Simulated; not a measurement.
# EuZnGe: which magnetic order is lowest, part 2 of 2

A self-consistent run ends on one state, which hangs on the start. Several orders of EuZnGe are therefore started and their energies compared.

Plane-wave spin-polarised DFT; first run at PBE with U = 6 eV on Eu f; each input names its own settings.

So far, largest site moment (μB): step 2 (order 1, typed as ferro ++) 6.92; step 3 (start 2: antiferro +−) 6.93; step 4 (run 3 (antiferro q=(0,1/2,0) +−+−)) 6.93; step 5 (order 4, typed as antiferro q=(0,0,1/2) +−+−) 6.93; step 6 (order 5, typed as antiferro q=(0,1/2,0) +−−+) 6.92.

In doubt: couplings from runs with rigid moments are approximate, which bears on exchange couplings and what follows from them.

**7. Start 6: antiferro q=(0,1/2,1/2) +−+−**

Level of this step: PBE with U = 6 eV on Eu f; plane-wave spin-polarised DFT, collinear, default PAW files, self-consistent single point.

The cell is doubled to 12 atoms to hold this order.

This run holds the same structure in another cell (c 8.662 → 9.662 Å, α 90.0 → 63.7°, β 90.0 → 102.8°).

File input.yaml:

```yaml
crystal:
  lattice:
    - [4.2801082499, 0.0, 0.0]
    - [-4.28010825, 7.4133649508, 0.0]
    - [-2.140054125, 3.7066824754, 8.66232078]
  atoms:
    - { symbol: Eu, position: [0.0, 0.75, 0.5], spin: 7.0 }
    - { symbol: Eu, position: [0.0, 0.25, 0.5], spin: -7.0 }
    - { symbol: Eu, position: [0.0, 0.0, 0.0], spin: 7.0 }
    - { symbol: Eu, position: [0.0, 0.5, 0.0], spin: -7.0 }
    - { symbol: Zn, position: [0.66666667, 0.791666665, 0.75] }
    - { symbol: Zn, position: [0.66666667, 0.291666665, 0.75] }
    - { symbol: Zn, position: [0.33333333, 0.208333335, 0.25] }
    - { symbol: Zn, position: [0.33333333, 0.708333335, 0.25] }
    - { symbol: Ge, position: [0.66666667, 0.041666665, 0.25] }
    - { symbol: Ge, position: [0.66666667, 0.541666665, 0.25] }
    - { symbol: Ge, position: [0.33333333, 0.958333335, 0.75] }
    - { symbol: Ge, position: [0.33333333, 0.458333335, 0.75] }
magnetization:
  spin_polarized: true
kpoints:
  mp_grid: { grid: [10, 10, 10] }
hamiltonian:
  xc: pbe
  hubbard: { sites: [{ species: Eu, l: f, u_eff: 6.0 }] }
scf:
  occupations: { method: fermi_dirac, width: 0.1 }
  lower_state_search: "off"
checkpoint:
  write: ground.run
  compress: false
  write_wavefunctions: false
  write_every: 100000
```

Run with:

```console
> dft run input.yaml --threads 4 --pin off --max-ram 8192MiB --backend cpu --events-out ev --progress --plain --runs-dir out
```

Numbers of over 12 decimals in the logs are rounded to 6 here.

What it wrote:

```text
Eu: projections on atomic orbitals take those of the free atom [Kr 4d10] 4f7 5s2 5p6 5d0 6s2, of charge +0.00 (hamiltonian.pseudopotentials.projection_atoms); the dataset's partial waves leave at most 1.0e-3 of an orbital's norm unspanned inside its sphere
Zn: projections on atomic orbitals take those of the free atom [Ar] 3d10 4s2, of charge +0.00 (hamiltonian.pseudopotentials.projection_atoms); the dataset's partial waves leave at most 6.8e-7 of an orbital's norm unspanned inside its sphere
[...]
SCF iter  12: F=—  HF=-65527.692028 eV  |F-HF|=—  |Δ(HF+E_count)|=   1.80e-5  Δρ=2.06e-5 (↑2.06e-5 ↓2.06e-5)  dr2=5.50e-6  dr2_m=1.07e-7  M=0.000 μB ∫|m|=28.627 μB  β_m=0.85  ethr=4.02e-8  ⟨swp⟩=2.0  Hψ=27819  notcnv=0  defer=3573
SCF iter  13: F=—  HF=-65527.692029 eV  |F-HF|=—  |Δ(HF+E_count)|=   5.07e-7  Δρ=6.58e-6 (↑6.58e-6 ↓6.58e-6)  dr2=6.71e-7  dr2_m=8.25e-9  M=0.000 μB ∫|m|=28.627 μB  β_m=0.86  ethr=3.20e-9  ⟨swp⟩=2.0  Hψ=31663  notcnv=0  defer=3573
SCF iter  14: F=—  HF=-65527.692029 eV  |F-HF|=—  |Δ(HF+E_count)|=   1.63e-7  Δρ=3.38e-6 (↑3.38e-6 ↓3.38e-6)  dr2=1.65e-7  dr2_m=4.50e-9  M=0.000 μB ∫|m|=28.627 μB  β_m=0.75  ethr=3.90e-10  ⟨swp⟩=2.0  Hψ=31391  notcnv=0  defer=3573
```

The job ended after 7.7 min (4 threads of Arm Neoverse N1, shared host; peak memory 6.6 GiB).

Residual by cycle:

cycle, log10 residual and a bar from the least value:
```
        1        1.2 ##############################
        2        0.7 ############################
        3        0.1 ##########################
        5       -1.5 ####################
        6       -1.6 ###################
        7       -2.1 #################
        8       -2.2 #################
        9       -3.5 ############
       10       -4.1 ##########
       12       -5.3 ######
       13       -6.2 ##
       14       -6.8
```

The run was cut off at its time limit.

After 14 cycles the residual stands at 1.7e-7.

**8. Energies of the orders**

Lowest of the starts tried; no proof of the ground state. Ranking, by row:

```
               typed order        final state  order kept  energy over the lowest (meV an atom)  energy (meV a magnetic atom)  largest moment (μB)  net moment (μB a cell)  atoms
                  ferro ++      ferromagnetic         yes                                     0                             0                6.924                   14.14      6
antiferro q=(0,0,1/2) +-+-  antiferromagnetic         yes                                 0.412                         1.236                6.931                       0     12
antiferro q=(0,1/2,0) +-+-  antiferromagnetic         yes                                 1.111                         3.332                6.928                       0     12
              antiferro +-  antiferromagnetic         yes                                 1.181                         3.542                6.932                       0      6
antiferro q=(0,1/2,0) +--+  antiferromagnetic         yes                                  1.78                         5.341                6.923                       0     12
```

**9. Against a Heisenberg model**

Couplings from a run on the lowest state (rigid moments), the nearest shells, then any above a tenth of the largest J:

```
 pair  distance (Å)  mean J (meV)  range within the shell (meV)
Eu–Eu          4.28         0.296                             0
Eu–Eu          4.33         0.374                             0
Eu–Eu          6.09       -0.0340                             0
Eu–Eu          7.41       -0.0256                             0
Eu–Eu          8.56        0.0121                             0
Eu–Eu          8.59        0.0687                             0
Eu–Eu          8.66        0.0233                             0
Eu–Eu          9.59       0.00550                             0
```

With E = −Σ J e·e over ordered pairs, summed pair by pair out to 11.32 Å, the orders cost (meV a magnetic atom):

```
               typed order  self-consistent  from the couplings
                  ferro ++              0.0                 0.0
antiferro q=(0,0,1/2) +-+-              1.2                 1.2
antiferro q=(0,1/2,0) +-+-              3.3                 2.7
              antiferro +-              3.5                 2.5
antiferro q=(0,1/2,0) +--+              5.3                 4.1
```

**10. What came out**

```
lowest state found                : ferromagnetic (typed ferro ++)
largest site moment in that state : 6.92 μB
net moment a cell in that state   : 14.1 μB
next state                        : antiferromagnetic, 1.24 meV a magnetic atom higher
```

What this shows: Of the runs that finished, the ferromagnetic state from the start «ferro ++» lies lowest, with moments up to 6.92 μB, 1.2 meV a magnetic atom below the next, an antiferromagnetic state. The two lowest states lie so close that the mesh, the functional or spin–orbit coupling could swap them. The moments on Eu change by no more than 1 % between the orders, so they keep their size. The couplings rank the orders otherwise than the self-consistent runs; why was not tested. Not in the ranking, since the run did not finish: «antiferro q=(0,1/2,1/2) +−+−». These are free energies at a smearing of 0.1 eV; extrapolated to zero width the step to the next state is 0.809 meV a magnetic atom.

To bear in mind: Only free energies at a smearing of 0.1 eV are compared; with states at the Fermi level the differences shift at zero width. Only 5 distinct collinear end states were compared; further patterns, canted and longer-period orders are not in the ranking. The cell is a computed entry of a database, at its computed volume; whether it is the phase that this substance takes at low temperature was not checked, so the results belong to this structure alone. The program's own search for lower states was off in the run that this rests on. The 4f shell is half filled, so it carries no orbital moment to first order.

[Logs and program files are shortened in this print: banners, set-up blocks, solver, clock and traceback lines can be left out without a mark of their own.]

[Logs are printed without paths, hosts, clocks, repeated set-up lines and the standing remarks that a program may print on its own settings, such as how far it seeks lower states.]

[Hosts, paths, dates, database ids (printed as entryN), source tags and the programs' standing remarks are cut or masked in the printed files.]

[Where a cell is said to come from a database of computed structures, the database is the Materials Project.]
